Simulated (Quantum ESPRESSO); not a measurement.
## MnAu4: parallel and opposed starts

Wanted: the moments of MnAu4 and the energy of each order that was tried.

Main program and level: Quantum ESPRESSO 7.5; PBEsol; plane waves with GBRV 1.5 PBEsol potentials, no spin-orbit coupling.

**1. The starting structure**

The structure is tetragonal, space group I4/m (No. 87). The conventional cell has a = 6.531 Å, b = 6.531 Å, c = 4.002 Å, α = 90.00°, β = 90.00°, γ = 90.00°. Nearest to Mn lie 12 Au at 2.86 to 2.93 Å. Nearest to Au lie 9 Au at 2.85 to 2.98 Å and 3 Mn at 2.86 to 2.93 Å. Farther neighbours are not listed.

Structure file:

```cif
data_structure
_symmetry_space_group_name_H-M 'P 1'
_symmetry_Int_Tables_number 1
_cell_length_a 5.0327
_cell_length_b 5.0327
_cell_length_c 5.0327
_cell_angle_alpha 99.096
_cell_angle_beta 99.096
_cell_angle_gamma 133.142
_cell_volume 85.34
loop_
_atom_site_label
_atom_site_type_symbol
_atom_site_fract_x
_atom_site_fract_y
_atom_site_fract_z
_atom_site_occupancy
Mn1 Mn 0.00000 0.00000 0.00000 1
Au2 Au 0.60154 0.79539 0.39693 1
Au3 Au 0.79539 0.39846 0.19384 1
Au4 Au 0.20461 0.60154 0.80616 1
Au5 Au 0.39846 0.20461 0.60307 1
```

The cell comes from Materials Project 2023-11-01, a database of computed structures, and need not be the stable phase.

**2. Start 1: ferro +**

The signs are those of the starting moments on the seeded atoms, the atoms that are given a moment.

File pw.in:

```
&CONTROL
  calculation = 'scf'
  prefix = 'pwscf'
  outdir = './tmp'
  pseudo_dir = './pseudo'
  disk_io = 'nowf'
/
&SYSTEM
  ibrav = 0
  celldm(1) = 8
  nat = 5
  ntyp = 2
  ecutwfc = 40
  ecutrho = 280
  nbnd = 41
  occupations = 'smearing'
  smearing = 'fd'
  degauss = 0.00734986
  nspin = 2
  starting_magnetization(1) = 0.2333
  starting_magnetization(2) = 0
/
&ELECTRONS
  conv_thr = 1d-08
  electron_maxstep = 150
  mixing_beta = 0.3
/
ATOMIC_SPECIES
Mn     54.9380 mn_pbesol_v1.5.uspp.F.UPF
Au    196.9666 au_pbesol_v1.uspp.F.UPF
CELL_PARAMETERS alat
  -0.7713098232084    0.7713098232084    0.4726816080395
   0.7713098232084   -0.7713098232084    0.4726816080395
   0.7713098232084    0.7713098232084   -0.4726816080395
ATOMIC_POSITIONS crystal
Mn      0.0000000000    0.0000000000    0.0000000000
Au      0.6015449600    0.7953882600    0.3969332300
Au      0.7953882600    0.3984550400    0.1938433000
Au      0.2046117400    0.6015449600    0.8061567000
Au      0.3984550400    0.2046117400    0.6030667700
K_POINTS automatic
14 14 14 0 0 0
```

Launch:

```console
OMP_NUM_THREADS=1 mpirun -n 4 pw.x -nk 4 -in pw.in > pw.out
```

What it wrote:

```text
Program PWSCF v.7.5 starts

     Message from routine setup:
     using ibrav=0 with symmetry is DISCOURAGED, use correct ibrav instead

     K-points division:     npool     =       4
     Subspace diagonalization in iterative solution of the eigenvalue problem:

     G-vector sticks info
     --------------------
     sticks:   dense  smooth     PW     G-vecs:    dense   smooth      PW
     Sum        1479     841    289                45561    19659    4013

     Using Slab Decomposition

     bravais-lattice index     =            0
     lattice parameter (alat)  =       8.0000  a.u.
     unit-cell volume          =     575.9123 (a.u.)^3
     number of atoms/cell      =            5
     number of atomic types    =            2
     number of electrons       =        59.00
     number of Kohn-Sham states=           41
     kinetic-energy cutoff     =      40.0000  Ry
     charge density cutoff     =     280.0000  Ry
     scf convergence threshold =      1.0E-08
     mixing beta               =       0.3000
     number of iterations used =            8  plain     mixing
     Exchange-correlation= SLA  PW   PSX  PSC
                           (   1   4  10   8   0   0   0)

     celldm(1)=   8.000000  celldm(2)=   0.000000  celldm(3)=   0.000000
     celldm(4)=   0.000000  celldm(5)=   0.000000  celldm(6)=   0.000000

     crystal axes: (cart. coord. in units of alat)
               a(1) = (  -0.771310   0.771310   0.472682 )
               a(2) = (   0.771310  -0.771310   0.472682 )
               a(3) = (   0.771310   0.771310  -0.472682 )

     reciprocal axes: (cart. coord. in units 2 pi/alat)
               b(1) = (  0.000000  0.648248  1.057794 )
               b(2) = (  0.648248  0.000000  1.057794 )
               b(3) = (  0.648248  0.648248  0.000000 )

     PseudoPot. # 1 for Mn read from file:
     mn_pbesol_v1.5.uspp.F.UPF
     Pseudo is Ultrasoft + core correction, Zval = 15.0
     Generated by new atomic code, or converted to UPF format
     Using radial grid of  859 points,  6 beta functions with:
                l(1) =   0
                l(2) =   0
                l(3) =   1
                l(4) =   1
                l(5) =   2
                l(6) =   2
     Q(r) pseudized with  8 coefficients,  rinner =    0.950   0.950   0.950
                                                       0.950   0.950

     PseudoPot. # 2 for Au read from file:
     au_pbesol_v1.uspp.F.UPF
     Pseudo is Ultrasoft + core correction, Zval = 11.0
     Generated by new atomic code, or converted to UPF format
     Using radial grid of  985 points,  7 beta functions with:
                l(1) =   0
                l(2) =   0
                l(3) =   1
                l(4) =   1
                l(5) =   2
                l(6) =   2
                l(7) =   3
     Q(r) pseudized with  6 coefficients,  rinner =    1.900   1.900   1.900
                                                       1.900   1.900   1.900
                                                       1.900

     atomic species   valence    mass     pseudopotential
     Mn               15.00    54.93800     Mn( 1.00)
     Au               11.00   196.96660     Au( 1.00)

     Starting magnetic structure
     atomic species   magnetization
     Mn              0.233
     Au              0.000

      8 Sym. Ops., with inversion, found

   Cartesian axes

     site n.     atom                  positions (alat units)
         1        Mn     tau(   1) = (   0.0000000   0.0000000   0.0000000  )
         2        Au     tau(   2) = (   0.4556717   0.1566453   0.4726816  )
         3        Au     tau(   3) = (  -0.1566453   0.4556717   0.4726816  )
         4        Au     tau(   4) = (   0.9279551   0.3156381   0.0000000  )
         5        Au     tau(   5) = (   0.3156381   0.6146646   0.0000000  )

     number of k points=   376  Fermi-Dirac smearing, width (Ry)=  0.0073

     Number of k-points >= 100: set verbosity='high' to print them.

     Dense  grid:    45561 G-vectors     FFT dimensions: (  54,  54,  54)

     Smooth grid:    19659 G-vectors     FFT dimensions: (  40,  40,  40)

     Check: negative core charge=   -0.000009
     Generating pointlists ...
     new r_m :   0.2784 (alat units)  2.2274 (a.u.) for type    1
     new r_m :   0.2776 (alat units)  2.2206 (a.u.) for type    2

     Initial potential from superposition of free atoms

     starting charge      58.4995, renormalised to      59.0000
     Starting wfcs are   49 randomized atomic wfcs

     Self-consistent Calculation

     iteration #  1     ecut=    40.00 Ry     beta= 0.30
     Davidson diagonalization with overlap
     ethr =  1.00E-02,  avg # of iterations =  3.3

     total energy              =    -669.36870268 Ry
     estimated scf accuracy    <       2.22452471 Ry

     total magnetization       =     3.28 Bohr mag/cell
     absolute magnetization    =     3.44 Bohr mag/cell

     iteration #  2     ecut=    40.00 Ry     beta= 0.30
     Davidson diagonalization with overlap
     ethr =  3.77E-03,  avg # of iterations =  2.0

     total energy              =    -669.26997766 Ry
     estimated scf accuracy    <       8.93813076 Ry

     total magnetization       =     1.61 Bohr mag/cell
     absolute magnetization    =     1.64 Bohr mag/cell

     iteration #  3     ecut=    40.00 Ry     beta= 0.30
     Davidson diagonalization with overlap
     ethr =  3.77E-03,  avg # of iterations =  2.0

     total energy              =    -670.08151870 Ry
     estimated scf accuracy    <       0.04203320 Ry

     total magnetization       =     3.87 Bohr mag/cell
     absolute magnetization    =     4.08 Bohr mag/cell

     [... further iterations left out ...]

     iteration # 13     ecut=    40.00 Ry     beta= 0.30
     Davidson diagonalization with overlap
     ethr =  8.66E-11,  avg # of iterations =  4.8

     negative rho (up, down):  0.000E+00 2.245E-04

     total energy              =    -670.09956382 Ry
     estimated scf accuracy    <       0.00000009 Ry

     total magnetization       =     4.15 Bohr mag/cell
     absolute magnetization    =     4.49 Bohr mag/cell

     iteration # 14     ecut=    40.00 Ry     beta= 0.30
     Davidson diagonalization with overlap
     ethr =  8.66E-11,  avg # of iterations =  2.0

     negative rho (up, down):  0.000E+00 2.242E-04

     total energy              =    -670.09956383 Ry
     estimated scf accuracy    <       0.00000005 Ry

     total magnetization       =     4.15 Bohr mag/cell
     absolute magnetization    =     4.49 Bohr mag/cell

     iteration # 15     ecut=    40.00 Ry     beta= 0.30
     Davidson diagonalization with overlap
     ethr =  8.50E-11,  avg # of iterations =  2.0

     negative rho (up, down):  0.000E+00 2.242E-04

     total energy              =    -670.09956384 Ry
     estimated scf accuracy    <       0.00000002 Ry

     total magnetization       =     4.15 Bohr mag/cell
     absolute magnetization    =     4.49 Bohr mag/cell

     iteration # 16     ecut=    40.00 Ry     beta= 0.30
     Davidson diagonalization with overlap
     ethr =  2.64E-11,  avg # of iterations =  1.6

     negative rho (up, down):  0.000E+00 2.242E-04

     Magnetic moment per site  (integrated on atomic sphere of radius R)
     atom   1 (R=0.278)  charge= 13.6692  magn=  4.0169
     atom   2 (R=0.278)  charge=  9.2720  magn=  0.0244
     atom   3 (R=0.278)  charge=  9.2720  magn=  0.0244
     atom   4 (R=0.278)  charge=  9.2720  magn=  0.0244
     atom   5 (R=0.278)  charge=  9.2720  magn=  0.0244

     End of self-consistent calculation

     Number of k-points >= 100: set verbosity='high' to print the bands.

     the Fermi energy is    14.8164 ev

!    total energy              =    -670.09956385 Ry
     estimated scf accuracy    <          6.0E-10 Ry
     smearing contrib. (-TS)   =      -0.00387096 Ry
     internal energy E=F+TS    =    -670.09569289 Ry

     The total energy is F=E-TS. E is the sum of the following terms:
     one-electron contribution =     -79.61562650 Ry
     hartree contribution      =     100.07158564 Ry
     xc contribution           =    -274.19487485 Ry
     ewald contribution        =    -416.35677718 Ry

     total magnetization       =     4.15 Bohr mag/cell
     absolute magnetization    =     4.49 Bohr mag/cell

     convergence has been achieved in  16 iterations

=------------------------------------------------------------------------------=
   JOB DONE.
=------------------------------------------------------------------------------=
```

It took 21 min on 4 MPI ranks of Intel Xeon at 2.50GHz (Skylake/Cascade Lake), shared host; peak memory 1.9 GiB.

Spin moment in the atom's sphere by atom:

```
atom  spin moment in the atom's sphere (μB)
 Mn1                                   4.02
 Au2                                   0.02
 Au3                                   0.02
 Au4                                   0.02
 Au5                                   0.02
```

Read from the output:

```yaml
smearing_term_ts: 0.05267 eV
magnetization: 4.149 μB
absolute_magnetization: 4.485 μB
final_state: ferromagnetic
```

**3. Run 2 (antiferro q=(1/2,1/2,1/2) +−)**

This order needs a doubled cell of 10 atoms. The wavevector q is in fractions of the reciprocal vectors of the crystal's primitive cell, as the cells of these inputs are built from it; moments change sign between cells as cos(2π q·R).

File pw.in:

```
&CONTROL
  calculation = 'scf'
  prefix = 'pwscf'
  outdir = './tmp'
  pseudo_dir = './pseudo'
  disk_io = 'nowf'
/
&SYSTEM
  ibrav = 0
  celldm(1) = 8
  nat = 10
  ntyp = 3
  ecutwfc = 40
  ecutrho = 280
  nbnd = 74
  occupations = 'smearing'
  smearing = 'fd'
  degauss = 0.00734986
  nspin = 2
  starting_magnetization(1) = 0.2333
  starting_magnetization(2) = -0.2333
  starting_magnetization(3) = 0
/
&ELECTRONS
  conv_thr = 2d-08
  electron_maxstep = 150
  mixing_beta = 0.3
/
ATOMIC_SPECIES
Mn1    54.9380 mn_pbesol_v1.5.uspp.F.UPF
Mn2    54.9380 mn_pbesol_v1.5.uspp.F.UPF
Au    196.9666 au_pbesol_v1.uspp.F.UPF
CELL_PARAMETERS alat
  -1.5426196464168    1.5426196464168    0.9453632160790
   0.0000000000000    0.0000000000000    0.9453632160790
   0.0000000000000    1.5426196464168    0.0000000000000
ATOMIC_POSITIONS crystal
Mn1     0.0000000000    0.0000000000    0.0000000000
Mn2     0.5000000000    0.0000000000    0.0000000000
Au      0.7046117350    0.7953882600    0.3969332300
Au      0.2046117350    0.7953882600    0.3969332300
Au      0.1015449600    0.3984550400    0.1938433000
Au      0.6015449600    0.3984550400    0.1938433000
Au      0.3984550400    0.6015449600    0.8061567000
Au      0.8984550400    0.6015449600    0.8061567000
Au      0.7953882650    0.2046117400    0.6030667700
Au      0.2953882650    0.2046117400    0.6030667700
K_POINTS automatic
7 14 14 0 0 0
```

What it wrote:

```text
[banner, memory and clock lines left out]
Program PWSCF v.7.5 starts

     Message from routine setup:
     using ibrav=0 with symmetry is DISCOURAGED, use correct ibrav instead

     bravais-lattice index     =            0
     lattice parameter (alat)  =       8.0000  a.u.
     unit-cell volume          =    1151.8247 (a.u.)^3
     number of atoms/cell      =           10
     number of atomic types    =            3
     number of electrons       =       118.00
     number of Kohn-Sham states=           74
     kinetic-energy cutoff     =      40.0000  Ry
     charge density cutoff     =     280.0000  Ry
     scf convergence threshold =      2.0E-08
     mixing beta               =       0.3000
     number of iterations used =            8  plain     mixing
     Exchange-correlation= SLA  PW   PSX  PSC
                           (   1   4  10   8   0   0   0)

     celldm(1)=   8.000000  celldm(2)=   0.000000  celldm(3)=   0.000000
     celldm(4)=   0.000000  celldm(5)=   0.000000  celldm(6)=   0.000000

     crystal axes: (cart. coord. in units of alat)
               a(1) = (  -1.542620   1.542620   0.945363 )
               a(2) = (   0.000000   0.000000   0.945363 )
               a(3) = (   0.000000   1.542620   0.000000 )

     reciprocal axes: (cart. coord. in units 2 pi/alat)
               b(1) = ( -0.648248  0.000000  0.000000 )
               b(2) = (  0.648248 -0.000000  1.057794 )
               b(3) = (  0.648248  0.648248 -0.000000 )

     PseudoPot. # 1 for Mn read from file:
     mn_pbesol_v1.5.uspp.F.UPF
     Pseudo is Ultrasoft + core correction, Zval = 15.0

     PseudoPot. # 2 for Mn read from file:
     mn_pbesol_v1.5.uspp.F.UPF
     Pseudo is Ultrasoft + core correction, Zval = 15.0

     PseudoPot. # 3 for Au read from file:
     au_pbesol_v1.uspp.F.UPF
     Pseudo is Ultrasoft + core correction, Zval = 11.0

     atomic species   valence    mass     pseudopotential
     Mn1              15.00    54.93800     Mn( 1.00)
     Mn2              15.00    54.93800     Mn( 1.00)
     Au               11.00   196.96660     Au( 1.00)

     Starting magnetic structure
     atomic species   magnetization
     Mn1             0.233
     Mn2            -0.233
     Au              0.000

      8 Sym. Ops., with inversion, found

   Cartesian axes

     site n.     atom                  positions (alat units)
         1        Mn1    tau(   1) = (   0.0000000   0.0000000   0.0000000  )
         2        Mn2    tau(   2) = (  -0.7713098   0.7713098   0.4726816  )
         3        Au     tau(   3) = (  -1.0869479   1.6992649   1.4180448  )
         4        Au     tau(   4) = (  -0.3156381   0.9279551   0.9453632  )
         5        Au     tau(   5) = (  -0.1566453   0.4556717   0.4726816  )
         6        Au     tau(   6) = (  -0.9279551   1.2269816   0.9453632  )
         7        Au     tau(   7) = (  -0.6146646   1.8582577   0.9453632  )
         8        Au     tau(   8) = (  -1.3859744   2.6295676   1.4180448  )
         9        Au     tau(   9) = (  -1.2269816   2.1572842   0.9453632  )
        10        Au     tau(  10) = (  -0.4556717   1.3859744   0.4726816  )

     number of k points=   204  Fermi-Dirac smearing, width (Ry)=  0.0073

     Number of k-points >= 100: set verbosity='high' to print them.

     Dense  grid:    91109 G-vectors     FFT dimensions: ( 108,  45,  72)

     Smooth grid:    39403 G-vectors     FFT dimensions: (  80,  32,  50)

     Check: negative core charge=   -0.000009
     Generating pointlists ...
     new r_m :   0.2784 (alat units)  2.2274 (a.u.) for type    1
     new r_m :   0.2784 (alat units)  2.2274 (a.u.) for type    2
     new r_m :   0.2776 (alat units)  2.2206 (a.u.) for type    3

     Initial potential from superposition of free atoms

     starting charge     116.9990, renormalised to     118.0000
     Starting wfcs are   98 randomized atomic wfcs

     Self-consistent Calculation

     iteration #  1     ecut=    40.00 Ry     beta= 0.30
     Davidson diagonalization with overlap
     ethr =  1.00E-02,  avg # of iterations =  2.1

     total energy              =   -1338.64790072 Ry
     estimated scf accuracy    <       4.55685260 Ry

     total magnetization       =    -0.00 Bohr mag/cell
     absolute magnetization    =     6.51 Bohr mag/cell

     iteration #  2     ecut=    40.00 Ry     beta= 0.30
     Davidson diagonalization with overlap
     ethr =  3.86E-03,  avg # of iterations =  3.2

     total energy              =   -1338.50039294 Ry
     estimated scf accuracy    <      19.10709650 Ry

     total magnetization       =    -0.01 Bohr mag/cell
     absolute magnetization    =     2.91 Bohr mag/cell

     [... further iterations left out ...]

     iteration # 13     ecut=    40.00 Ry     beta= 0.30
     Davidson diagonalization with overlap
     ethr =  1.98E-09,  avg # of iterations =  2.0

     negative rho (up, down):  2.184E-04 2.184E-04

     total energy              =   -1340.18611278 Ry
     estimated scf accuracy    <       0.00000064 Ry

     total magnetization       =    -0.00 Bohr mag/cell
     absolute magnetization    =     8.95 Bohr mag/cell

     iteration # 14     ecut=    40.00 Ry     beta= 0.30
     Davidson diagonalization with overlap
     ethr =  5.44E-10,  avg # of iterations =  2.0

     negative rho (up, down):  2.182E-04 2.181E-04

     Magnetic moment per site  (integrated on atomic sphere of radius R)
     atom   1 (R=0.278)  charge= 13.6611  magn=  4.0732
     atom   2 (R=0.278)  charge= 13.6611  magn= -4.0733
     atom   3 (R=0.278)  charge=  9.2744  magn=  0.0174
     atom   4 (R=0.278)  charge=  9.2744  magn= -0.0174
     atom   5 (R=0.278)  charge=  9.2745  magn=  0.0174
     atom   6 (R=0.278)  charge=  9.2745  magn= -0.0174
     atom   7 (R=0.278)  charge=  9.2745  magn= -0.0174
     atom   8 (R=0.278)  charge=  9.2745  magn=  0.0174
     atom   9 (R=0.278)  charge=  9.2744  magn= -0.0174
     atom  10 (R=0.278)  charge=  9.2744  magn=  0.0174

     End of self-consistent calculation

     Number of k-points >= 100: set verbosity='high' to print the bands.

     the Fermi energy is    14.8830 ev

!    total energy              =   -1340.18611291 Ry
     estimated scf accuracy    <       0.00000001 Ry
     smearing contrib. (-TS)   =      -0.00887230 Ry
     internal energy E=F+TS    =   -1340.17724061 Ry

     The total energy is F=E-TS. E is the sum of the following terms:
     one-electron contribution =    -159.15836828 Ry
     hartree contribution      =     200.10906476 Ry
     xc contribution           =    -548.41438272 Ry
     ewald contribution        =    -832.71355436 Ry

     total magnetization       =    -0.00 Bohr mag/cell
     absolute magnetization    =     8.95 Bohr mag/cell

     convergence has been achieved in  14 iterations
```

Run time: 43 min. Hardware: 4 MPI ranks; peak memory 3.2 GiB; 2.8 h of CPU time.

Spin moment in the atom's sphere by atom:

```
atom  spin moment in the atom's sphere (μB)
 Mn1                                   4.07
 Mn2                                  -4.07
 Au3                                   0.02
 Au4                                  -0.02
 Au5                                   0.02
 Au6                                  -0.02
 Au7                                  -0.02
 Au8                                   0.02
 Au9                                  -0.02
Au10                                   0.02
```

Numbers from this step:

```
smearing term TS       : 0.1207 eV
magnetization          : 0 μB
absolute magnetization : 8.954 μB
final state            : antiferromagnetic
```

**4. Energies of the orders**

An order is kept where moments of 0.15 μB or more survive with the typed signs; meshes match where a doubled cell samples the same k points as the first cell.

Orders:

```
                       start        final state  typed order kept  energy over the lowest (meV a seeded atom)  largest site moment (μB)  net moment (μB a cell of the first run)  mesh matched  CPU time (s)
                     ferro +      ferromagnetic               yes                                           0                     4.017                                    4.149           yes          5044
antiferro q=(1/2,1/2,1/2) +-  antiferromagnetic               yes                                       88.54                     4.073                                        0           yes         10198
```

**5. Results**

| Item | Value |
| --- | --- |
| lowest state found | ferromagnetic (from ferro +) |
| largest site moment | 4.02 μB |
| next state with moments | antiferromagnetic, 88.5 meV a seeded atom higher |

In words: This is the lowest of 2 collinear or spinless starts, no proof of the ground state. Energies are free energies at an electronic temperature of 1160 K, which lowers moments and differences where the moments are itinerant.

[Logs and program files are shortened in this print: banners, set-up blocks, solver, clock and traceback lines can be left out without a mark of their own.]

[Logs are printed without paths, hosts, clocks, repeated set-up lines and the standing remarks that a program may print on its own settings, such as how far it seeks lower states.]

[Hosts, paths, dates, database ids (printed as entryN), source tags and the programs' standing remarks are cut or masked in the printed files.]

[Where a cell is said to come from a database of computed structures, the database is the Materials Project.]
